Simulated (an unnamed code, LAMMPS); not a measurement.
**Glassy 69SiO2-19Al2O3-6SrO-6Li2O (mol %) (106 atoms): geometry optimisation**

Wanted: the relaxed structure of glassy 69SiO2-19Al2O3-6SrO-6Li2O (mol %) (106 atoms) and its electronic structure.

Main program and level: unnamed code; Kohn-Sham DFT, RPBE, PAW (set soft_2), plane waves.

Report form: the programs' logs are mostly left out.

## (1) Starting point

The cell holds 106 atoms: 22 Si, 12 Al, 2 Sr, 4 Li and 66 O. Its edges and angles: a = 10.593 Å, b = 10.593 Å, c = 10.593 Å, α = 90.0°, β = 90.0°, γ = 90.0°. 106 atoms (22 Si, 12 Al, 2 Sr, 4 Li, 66 O) placed at random at 3.07 g/cm³, melted at 4000 K for 10 ps at fixed volume with the Morse and Coulomb pair potential with partial charges (Pedone, Malavasi, Menziani, Cormack and Segre, J. Phys. Chem. B 110, 11780 (2006)). Quenched from 4000 K to 300 K at 50 K/ps and fixed volume, held 5 ps.

Limits known from the start: The quench rate of 50 K/ps is many orders above laboratory rates, so the cell is likely richer in defects and strain than a real sample. The network of bonds at the start is that of the classical potential that made the cell. The Brillouin zone is sampled at Γ only, in a cell whose shortest periodic width is 11 Å.

## (2) Making the structure

A classical potential makes the cell, at a small fraction of what the same run would cost in DFT.

This step: classical MD, Morse and Coulomb pair potential with partial charges (Pedone, Malavasi, Menziani, Cormack and Segre, J. Phys. Chem. B 110, 11780 (2006)) (LAMMPS 22 Jul 2025 - Update 4).

File in.lmp:

```
# melt-quench of Si22Al12Sr2Li4O66
units metal
atom_style charge
boundary p p p
region box block 0 10.5932 0 10.5932 0 10.5932
create_box 5 box
mass 1 28.0850   # Si
mass 2 26.9815   # Al
mass 3 87.6200   # Sr
mass 4 6.9400   # Li
mass 5 15.9990   # O
create_atoms 1 random 22 341389 NULL overlap 1.5 maxtry 2000
create_atoms 2 random 12 341396 NULL overlap 1.5 maxtry 2000
create_atoms 3 random 2 341403 NULL overlap 1.5 maxtry 2000
create_atoms 4 random 4 341410 NULL overlap 1.5 maxtry 2000
create_atoms 5 random 66 341417 NULL overlap 1.5 maxtry 2000
pair_style hybrid/overlay pedone 5.5 coul/long 8.0
pair_coeff * * coul/long
pair_coeff 1 5 pedone 0.340554 2.006700 2.100000 1   # Si-O
pair_coeff 2 5 pedone 0.361581 1.900442 2.164818 0.9   # Al-O
pair_coeff 3 5 pedone 0.019623 1.886000 3.328330 3   # Sr-O
pair_coeff 4 5 pedone 0.001114 3.429506 2.681360 1   # Li-O
pair_coeff 5 5 pedone 0.042395 1.379316 3.618701 22   # O-O
set type 1 charge 2.4
set type 2 charge 1.8
set type 3 charge 1.2
set type 4 charge 0.6
set type 5 charge -1.2
kspace_style pppm 1.0e-4
neigh_modify delay 0 every 1 check yes
thermo_style custom step time temp pe press density
thermo_modify norm yes
timestep 0.002
thermo 100
# [... 15 lines left out ...]
fix md all nvt temp 4000 300 0.2
run 37000 post no
unfix md
thermo 1250
fix md all nvt temp 300 300 0.2
run 2500 post no
unfix md
write_dump all custom glass.dump id type xs ys zs modify sort id
```

Command:

```
$ lmp -in in.lmp -log none -nocite
```

## (3) Single point at the start

The forces at the start show how far the geometry lies from a minimum of this functional.

File input.yaml:

```yaml
crystal:
  lattice:
    - [10.5932, 0.0, 0.0]
    - [0.0, 10.5932, 0.0]
    - [0.0, 0.0, 10.5932]
  atoms:
    - { symbol: Si, position: [0.91284, 0.70324, 0.8185] }
    - { symbol: Si, position: [0.05414, 0.69477, 0.27451] }
    - { symbol: Si, position: [0.25416, 0.93385, 0.54686] }
    - { symbol: Si, position: [0.71322, 0.3718, 0.2432] }
    - { symbol: Si, position: [0.42712, 0.05143, 0.80584] }
    - { symbol: Si, position: [0.10788, 0.49324, 0.73058] }
    - { symbol: Si, position: [0.80267, 0.60796, 0.39274] }
    - { symbol: Si, position: [0.6921, 0.66258, 0.00761] }
    - { symbol: Si, position: [0.714, 0.40006, 0.88985] }
    - { symbol: Si, position: [0.28435, 0.71439, 0.98118] }
    - { symbol: Si, position: [0.93025, 0.11941, 0.43736] }
    - { symbol: Si, position: [0.71424, 0.00855, 0.80817] }
    - { symbol: Si, position: [0.25438, 0.64586, 0.50655] }
    - { symbol: Si, position: [0.3205, 0.08041, 0.07303] }
    - { symbol: Si, position: [0.24138, 0.33636, 0.31796] }
    - { symbol: Si, position: [0.44065, 0.14854, 0.45622] }
    - { symbol: Si, position: [0.0718, 0.22322, 0.96654] }
    - { symbol: Si, position: [0.50017, 0.79156, 0.17666] }
    - { symbol: Si, position: [0.54206, 0.50471, 0.66061] }
    - { symbol: Si, position: [0.67, 0.29551, 0.51432] }
    - { symbol: Si, position: [0.34347, 0.34385, 0.7915] }
    - { symbol: Si, position: [0.6144, 0.01916, 0.23857] }
    - { symbol: Al, position: [0.50826, 0.28979, 0.052] }
    - { symbol: Al, position: [0.73243, 0.76669, 0.6286] }
    - { symbol: Al, position: [0.97021, 0.96469, 0.6698] }
    - { symbol: Al, position: [0.13129, 0.97487, 0.27056] }
    - { symbol: Al, position: [0.73923, 0.92739, 0.45479] }
    - { symbol: Al, position: [0.48989, 0.75865, 0.48816] }
    - { symbol: Al, position: [0.90784, 0.23841, 0.71916] }
    - { symbol: Al, position: [0.0082, 0.39355, 0.48109] }
    - { symbol: Al, position: [0.16744, 0.47226, 0.09032] }
    - { symbol: Al, position: [0.77221, 0.15855, 0.04049] }
    - { symbol: Al, position: [0.97329, 0.23135, 0.21604] }
    - { symbol: Al, position: [0.49118, 0.75885, 0.78277] }
    - { symbol: Sr, position: [0.95965, 0.9075, 0.0238] }
    - { symbol: Sr, position: [0.46415, 0.53817, 0.2747] }
    - { symbol: Li, position: [0.14578, 0.14352, 0.68023] }
    - { symbol: Li, position: [0.92679, 0.46327, 0.07657] }
    - { symbol: Li, position: [0.81531, 0.48109, 0.64065] }
    - { symbol: Li, position: [0.22253, 0.84539, 0.78446] }
    - { symbol: O, position: [0.17003, 0.9527, 0.42324] }
    - { symbol: O, position: [0.53482, 0.65958, 0.65476] }
    - { symbol: O, position: [0.41816, 0.18664, 0.11939] }
    - { symbol: O, position: [0.62599, 0.7199, 0.1293] }
    - { symbol: O, position: [0.98395, 0.07076, 0.30257] }
    - { symbol: O, position: [0.06806, 0.56913, 0.17899] }
    - { symbol: O, position: [0.68917, 0.12437, 0.16832] }
    - { symbol: O, position: [0.23684, 0.57892, 0.00574] }
    - { symbol: O, position: [0.83257, 0.70927, 0.95632] }
    - { symbol: O, position: [0.81768, 0.6586, 0.708] }
    - { symbol: O, position: [0.4228, 0.43029, 0.70112] }
    - { symbol: O, position: [0.65901, 0.26984, 0.96033] }
    - { symbol: O, position: [0.54231, 0.2117, 0.54298] }
    - { symbol: O, position: [0.72664, 0.50895, 0.99619] }
    - { symbol: O, position: [0.57975, 0.07898, 0.80349] }
    - { symbol: O, position: [0.51701, 0.93915, 0.15958] }
    - { symbol: O, position: [0.15788, 0.95406, 0.66972] }
    - { symbol: O, position: [0.95146, 0.15302, 0.06208] }
    - { symbol: O, position: [0.12958, 0.25381, 0.2467] }
    - { symbol: O, position: [0.01888, 0.59037, 0.81256] }
    - { symbol: O, position: [0.83652, 0.0736, 0.73739] }
    - { symbol: O, position: [0.07103, 0.35642, 0.01791] }
    - { symbol: O, position: [0.48285, 0.77317, 0.32261] }
    - { symbol: O, position: [0.07744, 0.83167, 0.22225] }
    - { symbol: O, position: [0.0023, 0.11334, 0.5658] }
    - { symbol: O, position: [0.20671, 0.40329, 0.78992] }
    - { symbol: O, position: [0.91301, 0.68674, 0.32565] }
    - { symbol: O, position: [0.7599, 0.02476, 0.95516] }
    - { symbol: O, position: [0.01609, 0.3932, 0.64708] }
    - { symbol: O, position: [0.17789, 0.59112, 0.63004] }
    - { symbol: O, position: [0.58972, 0.70807, 0.90635] }
    - { symbol: O, position: [0.35126, 0.70556, 0.83929] }
    - { symbol: O, position: [0.38642, 0.58222, 0.4778] }
    - { symbol: O, position: [0.8896, 0.51117, 0.47535] }
    - { symbol: O, position: [0.64929, 0.46279, 0.77465] }
    - { symbol: O, position: [0.61896, 0.43891, 0.55208] }
    - { symbol: O, position: [0.71689, 0.9186, 0.29213] }
    - { symbol: O, position: [0.69376, 0.87351, 0.76002] }
    [... 22 atom lines left out ...]
    - { symbol: O, position: [0.35229, 0.0414, 0.52811] }
    - { symbol: O, position: [0.84921, 0.33865, 0.84351] }
    - { symbol: O, position: [0.38774, 0.02612, 0.94517] }
    - { symbol: O, position: [0.83988, 0.33099, 0.1705] }
    - { symbol: O, position: [0.60258, 0.87376, 0.52711] }
    - { symbol: O, position: [0.25671, 0.00573, 0.17854] }
kpoints:
  mp_grid: { grid: [1, 1, 1] }
hamiltonian:
  xc: rpbe
scf:
  occupations: { method: fixed }
output:
  forces: true
  stress: true
  populations: true
  dos:
    method: { smearing: { sigma: 0.15 } }
    de: 0.1
    projected: { site_lists: { Al: [Al], Li: [Li], O: [O], Si: [Si], Sr: [Sr] } }
  eigenvalues: true
```

Command:

```
$ dft run input.yaml --threads 4 --pin off --max-ram 8192MiB --backend cpu --events-out ev --progress --plain --runs-dir out
```

The job ended after 16 s (4 threads of Arm Neoverse V2, shared host; peak memory 1.6 GiB; 62 s of CPU time).

Read from the output:

* free energy: -66140.6660 eV
* free energy per atom: -623.9685 eV/atom
* SCF cycles: 9
* pressure: 14.23 GPa
* r.m.s. force component: 1.45 eV/Å
* longest force: 6.14 eV/Å
* Fermi energy: 5.719 eV
* gap (highest filled to lowest empty level): 3.809 eV
* spilling of the projection: 0.01177

The r.m.s. force component of 1.4 eV/Å and the pressure of 14 GPa set the starting point.

Length of the force by element:

```csv
element,coordination,atoms,mean length of the force (eV/Å),spread,least,most
Al,all,12,2.05,0.785,0.722,3.53
Li,all,4,0.729,0.429,0.134,1.32
O,all,66,1.98,1.03,0.445,5.94
Si,all,22,3.40,1.04,1.81,6.14
Sr,all,2,0.647,0.135,0.511,0.782
```

## (4) Relaxation

The atoms are relaxed in the fixed cell, aiming at the force tolerance of the input.

input.yaml, the sections that differ from step 3:

```yaml
output:
  forces: true
relax:
  f_tol: 0.03
  max_steps: 200
# crystal, kpoints, hamiltonian, scf: as in step 3
```

Run time: 2.3 min. Hardware: 4 threads; peak memory 1.4 GiB.

Step by step:

```
step  energy less that of the first step (eV)  largest force component (eV/Å)
   1                                   0.0000                          5.6551
   2                                  -5.0430                          3.0919
   3                                  -8.5337                          1.2362
   4                                  -9.2766                          0.6990
   5                                  -9.5173                          0.3682
   6                                  -9.6792                          0.2609
   7                                  -9.7270                          0.2159
   8                                  -9.8325                          0.2282
   9                                  -9.8806                          0.2346
  10                                  -9.9500                          0.1911
  11                                  -9.9490                          0.3314
  12                                 -10.0063                          0.1966
  13                                 -10.0216                          0.3665
  14                                 -10.0160                          0.2407
  15                                 -10.0439                          0.1803
  16                                 -10.0468                          0.1828
  17                                 -10.0565                          0.1003
  18                                 -10.0576                          0.0373
  19                                 -10.0581                          0.0154
```

Relaxation steps 11, 14 were tried and not accepted.

The atoms that moved most (Å):

```
atom      dx      dy      dz  length
Sr36  -0.534   0.054  -0.440   0.693
Al28   0.469  -0.447  -0.232   0.688
 O59   0.061  -0.614   0.198   0.648
Sr35   0.515   0.023  -0.263   0.578
 O47  -0.491   0.249  -0.144   0.569
 O44   0.530   0.015  -0.065   0.534
Li38  -0.310   0.272   0.329   0.527
Li37   0.344   0.041   0.378   0.513
```

The relaxation changed the energy by -94.9 meV/atom, and atoms moved by 0.29 Å r.m.s., 0.69 Å at most.

## (5) Structure statistics after relaxation

Bonds before and after, by the cutoffs listed below:

```csv
pair,bonds before,bonds after,mean before (Å),mean after (Å),spread before (Å),spread after (Å)
O-Si,88,88,1.617,1.638,0.053,0.028
O-Al,58,59,1.872,1.870,0.207,0.117
O-Li,18,20,2.106,2.123,0.170,0.195
O-Sr,13,13,2.625,2.572,0.205,0.193
```

Density 3.07 g/cm³, 11.21 Å³ an atom.

Pair distribution functions g(r), in bins of 0.2 Å:

| r (Å) | total | O-O | O-Si | O-Al | O-Li | O-Sr | Si-Si |
| --- | --- | --- | --- | --- | --- | --- | --- |
| 1.50 | 0.20 | 0.00 | 0.79 | 0.00 | 0.00 | 0.00 | 0.00 |
| 1.70 | 3.06 | 0.00 | 9.93 | 3.48 | 0.00 | 0.00 | 0.00 |
| 1.90 | 0.96 | 0.00 | 0.00 | 5.49 | 3.82 | 0.00 | 0.00 |
| 2.10 | 0.27 | 0.00 | 0.00 | 1.12 | 2.44 | 0.00 | 0.00 |
| 2.30 | 0.11 | 0.00 | 0.00 | 0.12 | 1.33 | 1.32 | 0.00 |
| 2.50 | 0.80 | 1.66 | 0.06 | 0.00 | 0.56 | 3.47 | 0.00 |
| 2.70 | 1.84 | 4.21 | 0.18 | 0.08 | 0.48 | 1.49 | 0.26 |
| 2.90 | 1.12 | 1.61 | 0.27 | 0.49 | 1.06 | 0.85 | 1.35 |
| 3.10 | 0.89 | 0.66 | 0.57 | 0.44 | 0.37 | 0.00 | 2.62 |
| 3.30 | 0.91 | 0.60 | 1.25 | 0.60 | 0.50 | 0.31 | 0.92 |
| 3.50 | 0.90 | 0.58 | 1.16 | 1.31 | 1.31 | 1.15 | 0.15 |
| 3.70 | 0.94 | 0.65 | 1.18 | 1.57 | 0.91 | 0.80 | 0.84 |
| 3.90 | 1.11 | 0.80 | 1.59 | 1.38 | 1.29 | 1.43 | 0.89 |
| 4.10 | 1.15 | 0.62 | 1.87 | 1.42 | 1.16 | 0.88 | 1.40 |
| 4.30 | 1.10 | 0.76 | 1.40 | 1.48 | 1.82 | 1.53 | 1.36 |
| 4.50 | 0.92 | 1.08 | 0.71 | 1.09 | 1.14 | 0.53 | 0.97 |
| 4.70 | 0.99 | 1.19 | 0.66 | 0.79 | 1.14 | 1.29 | 1.50 |
| 4.90 | 1.03 | 1.42 | 0.70 | 0.80 | 0.97 | 1.50 | 0.65 |
| 5.10 | 1.04 | 1.40 | 0.77 | 0.62 | 0.48 | 1.39 | 0.91 |

Bonds by pair of elements; cutoffs follow the first minimum of g(r), held within bounds set by covalent radii, and pairs that aren't listed don't count as bonded:

```
pair A-B  cutoff (Å)  bonds  mean length (Å)  spread (Å)  shortest (Å)  B about A  A about B
    O-Si        2.08     88             1.64       0.028          1.57       1.33          4
    O-Al        2.48     59             1.87       0.117          1.70      0.894       4.92
    O-Li        2.58     20             2.12       0.195           1.9      0.303          5
    O-Sr        3.18     13             2.57       0.193          2.32      0.197        6.5
```

How many atoms have how many bonded neighbours:

| element | mean | 2 | 3 | 4 | 5 | 6 | 7 |
| --- | --- | --- | --- | --- | --- | --- | --- |
| Al | 4.92 | 0 | 0 | 3 | 7 | 2 | 0 |
| Li | 5 | 0 | 0 | 1 | 2 | 1 | 0 |
| O | 2.73 | 24 | 36 | 6 | 0 | 0 | 0 |
| Si | 4 | 0 | 0 | 22 | 0 | 0 | 0 |
| Sr | 6.5 | 0 | 0 | 0 | 0 | 1 | 1 |

Bond angles, per cent of each kind in bins of 5°:

| angle (°) | O-Si-O | O-Al-O | Al-O-Si | O-Li-O | O-Sr-O |
| --- | --- | --- | --- | --- | --- |
| 50–55 | 0.0 | 0.0 | 0.0 | 0.0 | 2.8 |
| 55–60 | 0.0 | 0.0 | 0.0 | 0.0 | 8.3 |
| 60–65 | 0.0 | 0.0 | 0.0 | 2.4 | 8.3 |
| 65–70 | 0.0 | 0.0 | 0.0 | 4.9 | 2.8 |
| 70–75 | 0.0 | 2.5 | 0.0 | 9.8 | 2.8 |
| 75–80 | 0.0 | 4.2 | 0.0 | 9.8 | 5.6 |
| 80–85 | 0.0 | 11.9 | 0.0 | 9.8 | 5.6 |
| 85–90 | 0.0 | 12.7 | 0.0 | 4.9 | 0.0 |
| 90–95 | 0.8 | 13.6 | 3.8 | 7.3 | 0.0 |
| 95–100 | 3.8 | 10.2 | 0.0 | 7.3 | 11.1 |
| 100–105 | 15.9 | 11.0 | 0.0 | 2.4 | 5.6 |
| 105–110 | 36.4 | 5.1 | 1.9 | 2.4 | 5.6 |
| 110–115 | 26.5 | 2.5 | 11.3 | 4.9 | 5.6 |
| 115–120 | 12.9 | 1.7 | 13.2 | 7.3 | 8.3 |
| 120–125 | 3.0 | 0.8 | 20.8 | 2.4 | 2.8 |
| 125–130 | 0.0 | 4.2 | 9.4 | 4.9 | 0.0 |
| 130–135 | 0.8 | 2.5 | 11.3 | 0.0 | 13.9 |
| 135–140 | 0.0 | 2.5 | 11.3 | 2.4 | 0.0 |
| 140–145 | 0.0 | 0.0 | 3.8 | 4.9 | 2.8 |
| 145–150 | 0.0 | 1.7 | 5.7 | 0.0 | 2.8 |
| 150–155 | 0.0 | 1.7 | 1.9 | 0.0 | 2.8 |
| 155–160 | 0.0 | 3.4 | 3.8 | 7.3 | 0.0 |
| 160–165 | 0.0 | 4.2 | 1.9 | 2.4 | 2.8 |
| 165–170 | 0.0 | 0.0 | 0.0 | 2.4 | 0.0 |
| 170–175 | 0.0 | 3.4 | 0.0 | 0.0 | 0.0 |

Bond angles (no mean is given where the spread exceeds 20°):

| angle | count | mean (°) | spread (°) |
| --- | --- | --- | --- |
| O-Si-O | 132 | 109 | 6 |
| O-Al-O | 118 | - | - |
| Al-O-Si | 53 | 128 | 14.4 |
| O-Li-O | 41 | - | - |
| O-Sr-O | 36 | - | - |

Oxygen atoms by the number of network formers (Si, P, Ge, B, Al, As, Ga) bound to them:

```
network formers bound to O  O atoms  per cent
                         0        0         0
                         1        1       1.5
                         2       50      75.8
                         3       14      21.2
                         4        1       1.5
```

Network units: each former by its oxygen neighbours and how many of them bridge to another former:

| former | O neighbours | bridging O | atoms |
| --- | --- | --- | --- |
| Si | 4 | 3 | 1 |
| Si | 4 | 4 | 21 |
| Al | 4 | 4 | 3 |
| Al | 5 | 5 | 7 |
| Al | 6 | 6 | 2 |

Bond length by coordination (bonds to H left out):

| element | coordination | atoms | mean bond length (Å) |
| --- | --- | --- | --- |
| Al | 4 | 3 | 1.76 |
| Al | 5 | 7 | 1.88 |
| Al | 6 | 2 | 1.95 |
| Li | 4 | 1 | 2.09 |
| Li | 5 | 2 | 2.10 |
| Li | 6 | 1 | 2.18 |
| O | 2 | 24 | 1.65 |
| O | 3 | 36 | 1.88 |
| O | 4 | 6 | 1.99 |
| Sr | 6 | 1 | 2.51 |
| Sr | 7 | 1 | 2.62 |

Rings of the network by King's shortest-path rule, up to 12 atoms, one path for each pair of neighbours; H, halogens, alkali and alkaline-earth atoms are left out, and the last column divides by all other atoms, bonded or not:

```csv
ring size (atoms),rings,per network atom
4,10,0.1
6,13,0.13
8,27,0.27
10,39,0.39
12,31,0.31
```

First main peaks of g(r), for some of the pairs, lie near 2.7 Å (O-O), 1.6 Å (O-Si), 1.8 Å (O-Al), 2.0 Å (O-Li), 2.5 Å (O-Sr) and 3.1 Å (Si-Si). With the cutoffs above, 58 % of Al atoms have 5, 50 % of Li atoms have 5, 55 % of O atoms have 3 and all Si atoms have 4 bonded neighbours. The O-Si-O angle averages 109° with a spread of 6°. 76 % of the oxygens bridge two formers (Si and Al) and 2 % are non-bridging; 21 % join three; 2 % join four. The commonest Si unit has 4 oxygens, 4 of them shared with other formers (21 of 22 atoms). Rings of 10 atoms are the most common (32 % of those counted); sizes run from 4 to 12, where the search stops.

[end of part 1 of 2]

[Logs are printed without paths, hosts, clocks, repeated set-up lines and the standing remarks that a program may print on its own settings, such as how far it seeks lower states.]

[Hosts, paths, dates, database ids (printed as entryN), source tags and the programs' standing remarks are cut or masked in the printed files.]
